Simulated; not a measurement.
# Angle-resolved view of monolayer HfBrN, part 2 of 3

Aim: the bands that angle-resolved photoemission would see on monolayer HfBrN, and the vacuum level.

DFT, PBEsol, plane-wave PAW, default files, scalar-relativistic (the session's first sound run).

So far, gap on the k-mesh (eV): step 2 (relaxation) 2.05.

### 3. Layer-resolved bands, DOS and potential (continued)

A(k,E), middle over k along the path and E. Zero: valence-band maximum.

Ten even steps from '_' (0.02 eV⁻¹) to '@' (2.84 eV⁻¹), each cell a mean:
```
----==========--==::..______....--======----====------==----
====++----::::....====::::::--++==------====------====++====
______::--====++==--==++****==::::----------====++==::______
____::------------==--::..::--==--==++****++----::::--::____
----..__::--------++**##%%%%**++==--..____::====--____..----
____..--..______________________________________..----______
------______________________________________________..------
____________________________________________________________
____________________________________________________________
____________________________________________________________
====::..__..::::::::::::--::::::::::::______________..--====
....--==--::..........::..::........::--==**########**--....
++++==++****==::......________......::--======----::::--==++
..--====----------::....__....::::--==++==::......::--==--..
**--......::----::..__......____::====..__..::--::::::::--**
..------::::::::++**++==--==++**++--::--++********++==----..
----====++++******####@@@@@@%%######****============++==----
======------==++++**%%@@@@@@%%**====----::..........::--====
--------====------::..______..::------::______________..::::
______________________________________::----::::::::::..____
____________________________________________________________
____________________________________________________________
```
Columns: k along the path (Å⁻¹) from 0 to 2.75; rows upwards: E (eV) from -6.71 to 5.71.

Peaks of A(k,E) at the labelled points: for each region the eleven nearest the zero at most, each over 6 % of that point's highest, and the highest may be left out; weight and spread sum the levels within three half widths or 0.3 eV, so near peaks share levels. Peaks of the spectral function, the first 40 of 92 rows:

```tsv
point	weight on	E (eV)	A (1/eV)	weight near the peak	rms spread of levels (eV)
K	total	-4.53	6.513	2	0
K	total	-3.93	3.707	1	0
K	total	-3.47	6.785	2	0
K	total	-2.83	6.777	2	0.014
K	total	-2.39	6.847	2	0
K	total	-1.43	6.469	2	0
K	total	-0.35	3.284	1	0
K	total	1.97	3.216	1	0
K	total	3.27	3.25	1	0
K	total	4.95	6.557	2	0
K	total	5.39	3.703	1	0
K	top	-4.53	1.775	0.548	0
K	top	-3.47	2.89	0.877	0
K	top	-2.83	2.81	0.857	0.014
K	top	-2.39	1.469	0.405	0
K	top	-1.43	1.307	0.402	0
K	top	1.97	0.309	0.094	0
K	top	3.27	0.433	0.132	0
K	top	4.95	1.805	0.554	0
K	top	5.39	0.928	0.248	0
K	middle	-4.53	2.92	0.89	0
K	middle	-3.95	3.048	0.92	0
K	middle	-3.47	0.985	0.241	0
K	middle	-2.81	1.12	0.275	0.014
K	middle	-2.39	3.885	1.184	0
K	middle	-1.43	3.803	1.179	0
K	middle	-0.35	2.953	0.912	0
K	middle	1.97	2.56	0.799	0
K	middle	3.27	2.332	0.721	0
K	middle	4.95	2.881	0.873	0
K	middle	5.39	1.8	0.49	0
Γ	total	-4.03	9.659	3	0.014
Γ	total	-3.41	7.423	3	0.081
Γ	total	-2.27	3.327	1	0
Γ	total	-0.59	9.927	4	0.055
Γ	total	-0.09	3.724	1	0
Γ	total	3.19	7.05	3	0.095
Γ	total	3.37	4.641	3	0.095
Γ	total	4.43	7.715	3	0.065
Γ	total	4.99	3.653	1	0
```

The DOS has structure finer than the step of the table below, so its rows give means over 1 eV, whole bins alone (the curve runs from -16.8 to 5.27 eV). Peaks (eV: height): total -10.9: 106; Hf 4f -10.9: 105; Br 4p -3.8: 3.91, -3.0: 3.16, -2.3: 2.87, -1.6: 4.60; N 2p -3.8: 3.38, -3.1: 2.39, -1.6: 2.04, -0.6: 2.85; Hf 5d -3.8: 2.02, 3.4: 3.79, 3.9: 2.75, 4.9: 4.73.

* holds the states left over by the projection beside any projected weight of its own. The DOS by E, zero at the valence-band maximum; means over each step; 7 of 9 lines; values in states/eV/cell:

```tsv
E (eV)	total	Hf 4f	Br 4p	N 2p	Hf 5d	N 2s	Hf 6s
-16	0	0	0	0	0	0	0
-15	0.807	0.00133	0.00534	0.00333	0.0137	0.0572	0.167
-14	3.37	0.0119	0.0162	0.0112	0.229	0.123	0.161
-13	3.68	0.239	0.00646	0.0158	0.651	2.29	0.191
-12	0.146	0.0118	2.9e-4	1.5e-4	0.0305	0.0975	4.9e-4
-11	28.0	27.7	0.00749	0.0565	0.0699	0.156	0.0202
-10	0.00997	0.00891	1.8e-5	2.5e-5	3.1e-4	6.0e-4	4.5e-5
-9	0	0	0	0	0	0	0
-8	0	0	0	0	0	0	0
-7	0	0	0	0	0	0	0
-6	0.0883	2.4e-4	0.0174	0.0341	0.0249	5.4e-5	0.0104
-5	1.80	0.00553	0.374	0.733	0.455	0.00661	0.172
-4	5.85	0.00956	2.11	2.02	1.32	0.0564	0.167
-3	4.80	0.00941	2.04	1.44	1.09	0.0328	0.0856
-2	5.70	0.0147	3.39	1.43	0.709	0.0222	0.0449
-1	4.83	0.0136	2.29	1.93	0.491	0.00637	0.0280
0	0.934	0.00285	0.291	0.544	0.0701	7.9e-4	0.00591
1	0	0	0	0	0	0	0
2	0.324	2.0e-4	0.0161	0.0406	0.256	4.5e-4	0.00493
3	1.86	0.00101	0.0531	0.177	1.49	0.0145	0.0525
4	3.40	0.00174	0.219	0.314	2.50	0.0538	0.0934
```

This run's widths, added to any smearing of the DOS itself: Gaussian 0.45 eV, Lorentzian 0.1 eV plus 0.05 an eV of depth. Table of intensity by binding energy, zero at the valence-band maximum; values in % of the maximum within 13 eV:

```tsv
binding energy (eV)	21.2 eV	150 eV	1486.7 eV	5414.7 eV	8047.8 eV
-1.0	1.41	0.129	0.132	0.259	0.364
-0.5	2.86	0.172	0.170	0.395	0.577
0.0	15.5	0.503	0.410	1.37	2.13
0.5	51.7	1.40	1.12	4.27	6.72
1.0	73.0	1.74	1.86	7.45	11.8
1.5	94.8	2.09	2.67	10.9	17.4
2.0	85.7	1.87	2.54	10.4	16.6
2.5	61.2	1.37	1.89	7.65	12.2
3.0	81.5	1.77	2.34	9.75	15.6
3.5	94.3	2.09	2.56	10.7	17.0
4.0	87.5	2.01	2.42	10.0	16.0
4.5	42.9	1.20	1.34	5.09	8.17
5.0	28.0	0.977	1.04	3.54	5.70
5.5	13.8	0.747	0.784	2.03	3.10
6.0	4.22	0.651	0.664	1.08	1.45
6.5	1.98	0.740	0.746	0.978	1.19
7.0	1.27	0.913	0.916	1.10	1.27
7.5	0.911	1.18	1.18	1.34	1.50
8.0	0.694	1.60	1.60	1.75	1.91
8.5	0.550	2.31	2.31	2.47	2.63
9.0	0.448	3.64	3.64	3.81	3.99
9.5	0.373	6.60	6.59	6.78	6.99
10.0	-	15.5	15.5	15.7	15.9
10.5	-	52.4	52.4	52.6	52.7
11.0	-	98.2	98.2	98.3	98.3
11.5	-	41.4	41.4	41.9	42.4
12.0	-	13.5	13.3	14.6	15.9
12.5	-	7.76	7.19	10.2	13.1
13.0	-	5.73	5.09	9.85	15.0
13.5	-	3.75	3.65	10.8	19.4
14.0	-	2.88	3.39	16.1	32.1
14.5	-	2.16	2.67	13.8	28.0
15.0	-	1.37	1.59	6.85	13.5
15.5	-	0.904	0.986	3.16	5.91
16.0	-	0.669	0.705	1.79	3.15
16.5	-	0.529	0.548	1.20	2.01
```

Maxima picked by a test of local sharpness, so broad peaks and shoulders can be missing; peaks within 0.45 eV of a curve's cut are left out. Valence peaks, by row:

```tsv
photon energy (eV)	binding energy (eV)	height (% of the maximum within 13 eV)	main shell	its share (%)
21.2	3.755	99.21	Br 4p	38.19
21.2	1.705	100	Br 4p	58.6
150	10.96	100	Hf 4f	99.72
1487	10.96	100	Hf 4f	99.82
5415	14.16	16.84	Br 4s	84.36
5415	10.96	100	Hf 4f	99.09
5415	3.755	11.25	Br 4p	51.64
5415	1.705	11.92	Br 4p	75.39
8048	14.16	33.9	Br 4s	89.63
8048	10.96	100	Hf 4f	98.33
8048	3.755	18.01	Br 4p	51.51
8048	1.705	18.91	Br 4p	75.87
```

From the valence-band maximum. Planar mean, electrostatic potential against z:

```tsv
z (Å)	planar mean, electrostatic potential (eV)
0.0	6.22
0.5	6.22
1.0	6.22
1.5	6.22
2.0	6.22
2.5	6.22
3.0	6.22
3.5	6.22
4.0	6.22
4.5	6.22
5.0	6.21
5.5	6.15
6.0	5.87
6.5	4.47
7.0	-2.72
7.5	-9.32
8.0	-5.66
8.5	-1.08
9.0	-6.77
9.5	-12.5
10.0	-12.3
10.5	-1.14
11.0	-0.829
11.5	-11.9
12.0	-12.8
12.5	-7.03
13.0	-1.13
13.5	-5.31
14.0	-9.34
14.5	-3.20
15.0	4.35
15.5	5.84
16.0	6.15
16.5	6.21
17.0	6.22
17.5	6.22
18.0	6.22
18.5	6.22
19.0	6.22
19.5	6.22
20.0	6.22
20.5	6.22
21.0	6.22
```

Shapes are the site's partial DOS without matrix elements, which overweights lines from ligand s bands. The intensity by emission energy less the core level's binding energy, zero at the valence-band maximum; read off at these points; 7 of 10 lines; values in % of the unpolarised maximum:

```tsv
emission energy less the core level's binding energy (eV)	Br K-beta valence	Br K-beta valence, E along x	Br K-beta valence, E along y	Br K-beta valence, E along z	Br L3-N1	Hf L-beta5	N K
-16.50	1.46	1.45	1.45	1.47	15.3	14.2	0.116
-16.00	1.60	1.59	1.59	1.61	23.3	16.5	0.139
-15.50	1.76	1.75	1.75	1.78	38.1	19.1	0.185
-15.00	1.94	1.93	1.93	1.96	63.3	22.0	0.298
-14.50	2.13	2.12	2.12	2.16	92.3	25.0	0.493
-14.00	2.31	2.29	2.29	2.36	96.8	27.7	0.578
-13.50	2.49	2.46	2.46	2.55	70.4	29.8	0.661
-13.00	2.67	2.64	2.64	2.74	43.7	31.0	0.725
-12.50	2.90	2.86	2.86	2.97	26.9	31.1	0.546
-12.00	3.16	3.12	3.12	3.24	17.3	30.3	0.535
-11.50	3.49	3.45	3.45	3.58	12.0	29.1	1.03
-11.00	3.89	3.84	3.84	3.99	8.88	27.9	2.30
-10.50	4.36	4.30	4.30	4.48	6.75	26.9	1.27
-10.00	4.93	4.86	4.86	5.06	5.23	26.6	0.634
-9.50	5.65	5.57	5.57	5.80	4.18	26.8	0.531
-9.00	6.56	6.46	6.46	6.75	3.44	27.9	0.554
-8.50	7.74	7.62	7.62	7.97	2.90	29.9	0.637
-8.00	9.28	9.13	9.13	9.58	2.51	32.9	0.780
-7.50	11.4	11.2	11.2	11.8	2.22	37.1	1.01
-7.00	14.2	14.0	14.0	14.8	2.05	42.8	1.40
-6.50	18.3	17.9	17.9	19.1	1.98	50.0	2.19
-6.00	24.2	23.6	23.6	25.3	2.12	58.7	4.54
-5.50	32.4	31.4	31.4	34.3	2.61	68.6	16.1
-5.00	43.4	41.9	41.9	46.3	3.42	78.9	34.0
-4.50	57.0	55.2	55.2	60.7	3.94	88.5	45.0
-4.00	71.3	69.5	69.5	74.9	4.25	95.7	87.6
-3.50	83.1	81.6	81.6	86.3	4.18	99.5	90.4
-3.00	91.5	89.9	89.9	94.6	3.71	99.4	69.6
-2.50	97.3	95.8	95.8	100	2.93	95.9	42.9
-2.23	99.4	98.2	98.2	102	2.57	92.8	51.2
-2.00	100.0	99.5	99.5	101	2.30	89.6	62.7
-1.83	99.5	99.7	99.7	99.0	2.11	87.1	72.1
-1.50	95.6	97.7	97.7	91.5	1.74	81.6	79.5
-1.00	83.0	87.3	87.3	74.4	1.28	72.3	78.0
-0.50	65.7	70.2	70.2	56.8	1.01	62.6	81.8
0.00	48.7	52.0	52.0	42.1	0.840	53.2	22.8
0.50	35.1	37.2	37.2	30.8	0.674	44.6	3.30
1.00	25.5	26.9	26.9	22.7	0.565	37.3	1.64
```

Window up to 5.3 eV. Shell moments, by row:

```tsv
element	shell	occupied states an atom	centre of occupied part (eV)	rms width of occupied part (eV)	centre up to the window's top (eV)	rms width up to the window's top (eV)
Br	4s	1.849	-13.72	2.198	-13.3	3.492
Br	4p	5.273	-2.451	1.348	-2.062	2.066
Hf	6s	0.5272	-8.964	5.131	-5.9	7.196
Hf	6p*	0.2408	-5.499	4.756	0.2402	5.865
Hf	5d	2.574	-5.009	4.089	0.2359	5.28
Hf	4f	13.99	-10.95	0.4405	-10.95	0.4741
N	2s	1.427	-12.42	2.078	-11.66	4.034
N	2p	4.11	-2.68	1.748	-2.131	2.492
```

The spectra weight each projected shell by its atomic cross section (Dirac–Hartree–Slater) and angular factor, for linear light with the analyser at 54.7° from the polarisation. Broadening, on top of any smearing of the DOS itself: a Gaussian of 0.45 eV and a Lorentzian of 0.1 eV plus 0.05 times the binding energy (full widths), Fermi edge at 77 K. Each atom is damped by exp[−depth/(λ cos θ)], θ = 0° from the normal, λ from the universal curve. Curves are cut 10 eV under the photon energy, above any shell that the free atom's threshold puts out of reach, or at the lower edge of the window: 9.9 eV at 21.2 eV, 16.9 eV at 150 eV, 16.9 eV at 1486.7 eV, 16.9 eV at 5414.7 eV and 16.9 eV at 8047.8 eV. A star in tables and legends marks shells that hold the states left over by the projection (0.3 % of the filled ones), a stand-in for orbitals that the files don't project on. Dipole terms alone, which is rough above 3 keV; no background, satellites or final-state effects.

Share of each shell in the spectrum's area (%), by photon energy:

```tsv
shell	21.2 eV	150 eV	1486.7 eV	5414.7 eV	8047.8 eV
Br 4s	0.0	1.2	2.1	13.0	21.7
Br 4p	44.4	2.0	4.1	12.6	15.7
Hf 6s	0.0	0.0	0.1	0.8	1.6
Hf 5d	23.5	0.2	2.3	7.9	9.5
Hf 4f	0.0	91.5	90.6	64.0	49.6
N 2s	0.0	2.2	0.7	1.4	1.7
N 2p	32.0	2.9	0.1	0.1	0.0
```

Regions along c: top from 12.4 to 18.0 Å, middle from 9.2 to 12.4 Å.

States with weight above 0.08 nearest the zero at K of the zone, within the window kept, -5.5 to 5.8 eV (levels that the program groups as degenerate share a row):

```tsv
E (eV)	weight, total	weight, top	weight, middle
-4.52	2.00	0.55	0.89
-3.94	1.00	0.04	0.92
-3.46	2.00	0.88	0.24
-2.83	1.00	0.43	0.14
-2.81	1.00	0.43	0.13
-2.38	2.00	0.41	1.18
-1.42	2.00	0.40	1.18
-0.34	1.00	0.04	0.91
1.97	1.00	0.09	0.80
3.27	1.00	0.13	0.72
```

States with weight above 0.08 nearest the zero at Γ of the zone, within the window kept, -5.5 to 5.8 eV (levels that the program groups as degenerate share a row):

```tsv
E (eV)	weight, total	weight, top	weight, middle
-4.05	1.00	0.22	0.55
-4.02	2.00	0.15	1.68
-3.56	1.00	0.39	0.23
-3.39	2.00	0.16	1.67
-2.27	1.00	0.34	0.32
-0.64	2.00	0.90	0.19
-0.53	2.00	0.92	0.17
-0.09	1.00	0.19	0.61
3.20	2.00	0.41	1.16
3.40	1.00	0.14	0.70
```

States with weight above 0.08 nearest the zero at M of the zone, within the window kept, -5.5 to 5.8 eV (levels that the program groups as degenerate share a row):

```tsv
E (eV)	weight, total	weight, top	weight, middle
-3.65	1.00	0.26	0.47
-3.12	1.00	0.06	0.88
-2.77	1.00	0.17	0.66
-2.60	1.00	0.41	0.17
-1.76	1.00	0.47	0.06
-1.67	1.00	0.46	0.09
-1.36	1.00	0.23	0.54
-0.88	1.00	0.04	0.91
-0.74	1.00	0.15	0.69
3.14	1.00	0.10	0.79
```

The largest force component on a free atom is 0.080 eV/Å. The relaxation held a dispersion term that this run leaves out, so the two needn't agree; the term doesn't enter the levels.

### 4. With spin–orbit coupling

This step: DFT, PBEsol, plane-wave PAW, default files, with spin-orbit coupling.

Spin–orbit coupling splits and shifts levels of heavy atoms, so the bands are solved again with spinors.

File input.yaml:

```yaml
crystal:
  lattice:
    - [3.6045100888, -3.0e-10, 0.0]
    - [-1.8022550442, 3.1215973053, 0.0]
    - [0.0, 0.0, 21.5225651955]
  atoms:
    - { symbol: Br, position: [0.3333333333, 0.6666666667, 0.6498322097] }
    - { symbol: Hf, position: [0.0, 0.0, 0.5593379251] }
    - { symbol: "N", position: [0.6666666667, 0.3333333333, 0.5399510649] }
    - { symbol: "N", position: [0.0, 0.0, 0.4600489351] }
    - { symbol: Hf, position: [0.6666666667, 0.3333333333, 0.4406620749] }
    - { symbol: Br, position: [0.3333333333, 0.6666666667, 0.3501677903] }
kpoints:
  mp_grid: { grid: [12, 12, 1] }
  band_path:
    path:
      - [0.3333333333333, 0.3333333333333, 0.0]
      - [0.0, 0.0, 0.0]
      - [0.5, 0.0, 0.0]
      - [0.3333333333333, 0.3333333333333, 0.0]
    npoints: 20
scf:
  occupations: { method: fermi_dirac, width: 0.02 }
  n_extra_bands: 16
hamiltonian:
  xc: pbesol
  pseudopotentials: { kind: paw_fr }
output:
  forces: true
  write_potential: true
  volumetric_format: []
  fatbands: true
magnetization:
  noncollinear: true
  spin_orbit: true
```

On the command line:

```sh
$ dft run input.yaml --threads 4 --pin off --max-ram 12288MiB --backend cpu --events-out ev --progress --plain --runs-dir out
```

Numbers of over 12 decimals in the logs are rounded to 6 here.

Log:

```text
[...]
non-collinear run that drives no moment, with spin-orbit: no starting moment large enough to seed its density (crystal.atoms[].spin), no starting occupations that ask for one, no magnetisation constraint and no magnetic field, so the semilocal B_xc is pinned to zero
Crystal: 6 atoms, lattice volume = 242.168 Å³
Basis set: ecut = 420 eV, 4655 PW (Γ), exchange–correlation on 50×50×288 points (8 copies of the dense FFT grid, shifted against one another)
Bands: 92, of which v1, the nominal top of the filled ones, is band 76 counted from 1 (75 counted from 0)
Symmetry: 12 space group operations + 12 with time reversal
[...]
k-points: 19 of 144
Projection manifold: j_resolved (fully-relativistic pseudo-atomic orbitals)
[...]
SCF iter   1: F=—  HF=-37480.213833 eV  |F-HF|=—  |Δ(HF+E_count)|=         —  Δρ=8.57e-2  dr2=2.63e1  dr2_m=0.00e0 (ungated)  ethr=3.10e-3  |M|=0.00e0 ∫|m|=0.00e0 μB  |m|>n=0.0e0 m-floor=0.0e0 τ_xc=0.0e0  β_m=0.30  ⟨swp⟩=8.4  Hψ=4690  notcnv=0  defer=20
[...]
spin=Noncollinear: Resta preconditioning applied to the charge; magnetization (m_x, m_y, m_z) channels mix plain (no charge-response kernel on spin).
SCF iter   2: F=—  HF=-37474.191603 eV  |F-HF|=—  |Δ(HF+E_count)|=    6.02e0  Δρ=2.79e-2  dr2=2.67e0  dr2_m=0.00e0 (ungated)  ethr=3.10e-3  |M|=0.00e0 ∫|m|=0.00e0 μB  |m|>n=0.0e0 m-floor=0.0e0 τ_xc=0.0e0  β_m=0.36  ⟨swp⟩=3.0  Hψ=1741  notcnv=0  defer=194
[...]
SCF iter  10: F=-37473.508450 eV  HF=-37473.508450 eV  |F-HF|=3.28e-8  |Δ(HF+E_count)|=   2.74e-8  Δρ=3.72e-6  dr2=3.38e-8  dr2_m=0.00e0 (ungated)  ethr=1.32e-10  |M|=0.00e0 ∫|m|=0.00e0 μB  |m|>n=0.0e0 m-floor=0.0e0 τ_xc=0.0e0  ⟨swp⟩=23.9  Hψ=9113  notcnv=0
SCF 1 converged in 10 iterations: F = -37473.508450 eV  dr2 = 3.38e-8
[...]
SCF converged after 10 iterations
Magnetization: |M| = 0.0000 μB,  M = (+0.0000, +0.0000, +0.0000) μB
Absolute magnetization: 0.0000 μB (∫|m|)
  site 0: m = (+0.0000, +0.0000, +0.0000) μB, |m| = 0.0000 μB  (R = 1.18 Å)
  site 1: m = (+0.0000, +0.0000, +0.0000) μB, |m| = 0.0000 μB  (R = 0.88 Å)
  site 2: m = (+0.0000, +0.0000, +0.0000) μB, |m| = 0.0000 μB  (R = 0.88 Å)
  site 3: m = (+0.0000, +0.0000, +0.0000) μB, |m| = 0.0000 μB  (R = 0.88 Å)
  site 4: m = (+0.0000, +0.0000, +0.0000) μB, |m| = 0.0000 μB  (R = 0.88 Å)
  site 5: m = (+0.0000, +0.0000, +0.0000) μB, |m| = 0.0000 μB  (R = 1.18 Å)
Free energy (F): -37473.508450 eV
[...]
Internal energy: -37473.508450 eV  (E = F + TS)
E sigma→0 (E₀):  -37473.508450 eV
Fermi energy:    2.406926 eV
[...]
--- Forces (eV/Å), atoms counted from 1 ---
  atom   1  Br     0.00000000    -0.00000000     0.07457704
  atom   2  Hf     0.00000000    -0.00000000     0.00328647
  atom   3  N      0.00000000     0.00000000    -0.01927281
  atom   4  N      0.00000000    -0.00000000     0.01927281
  atom   5  Hf    -0.00000000     0.00000000    -0.00328647
  atom   6  Br    -0.00000000     0.00000000    -0.07457704
  max |Σ_I F_I| component: 1.39e-17 eV/Å
--- Band table (eV; the first three rows and the last of 19) ---
  k-point 0: bands = [... 72 lower, 1.0718, 1.0718, 1.3432, 1.3432, 4.5270, 4.5270, 4.6538, 4.6538, ... 12 higher]
  k-point 1: bands = [... 72 lower, 0.8678, 0.8678, 1.4302, 1.4302, 4.6127, 4.6127, 4.7071, 4.7071, ... 12 higher]
  k-point 2: bands = [... 72 lower, 0.6752, 0.6752, 1.2978, 1.2978, 4.7613, 4.7613, 4.8184, 4.8184, ... 12 higher]
  k-point 18: bands = [... 72 lower, 0.0465, 0.0465, 1.0731, 1.0731, 3.3608, 3.3608, 4.6997, 4.6997, ... 12 higher]
```

Run time: 91 s. Hardware: 4 threads of AMD EPYC 9R14 (Zen 4), shared host; peak memory 2.3 GiB; 6 min of CPU time.

Numbers from this step:

```yaml
free_energy: -37473.5085 eV
fermi_energy: 2.407 eV
gap_on_the_k_mesh: 1.931 eV
gap_on_the_path: 1.930 eV
least_direct_gap_on_the_path: 2.288 eV
valence_top_on_path: 5.00e-4 eV
ionisation_potential_upper_face: 6.188 eV
upper_vacuum_level_less_the_lowest_empty_level_kohn_sham_affinity: 4.258 eV
ionisation_potential_lower_face: 6.188 eV
```

Electronic bands along the path, in eV, zero at the valence-band maximum; v1 is the highest filled band, c1 the lowest empty one:

```tsv
point	v4	v3	v2	v1	c1	c2
K	-1.38	-1.38	-0.36	-0.36	1.93	1.93
halfway	-1.22	-1.22	-0.45	-0.45	3.32	3.32
Γ	-0.36	-0.36	-0.09	-0.09	3.10	3.10
halfway	-0.96	-0.96	-0.41	-0.41	3.51	3.51
M	-0.92	-0.92	-0.74	-0.74	3.12	3.12
halfway	-0.93	-0.93	-0.58	-0.58	2.36	2.36
K	-1.38	-1.38	-0.36	-0.36	1.93	1.93
```

The two runs compared:

```tsv
quantity	this run	base run	difference
ionisation potential, upper face (eV)	6.1881	6.2211	-0.0330
upper vacuum level less the lowest empty level (Kohn–Sham affinity) (eV)	4.2575	4.2548	0.00270
gap on the k-mesh (eV)	1.9306	1.9663	-0.0357
```

One result that differs is the gap on the k-mesh, 1.93 eV against 1.97 eV.

(Continued in part 3 of 3.)

[Logs are printed without paths, hosts, clocks, repeated set-up lines and the standing remarks that a program may print on its own settings, such as how far it seeks lower states.]

[Hosts, paths, dates, database ids (printed as entryN), source tags and the programs' standing remarks are cut or masked in the printed files.]

[Maps of the electrostatic potential energy from the program leave out the sawtooth potential of an applied field or a dipole correction, so their vacuum need not be flat; work functions include it.]
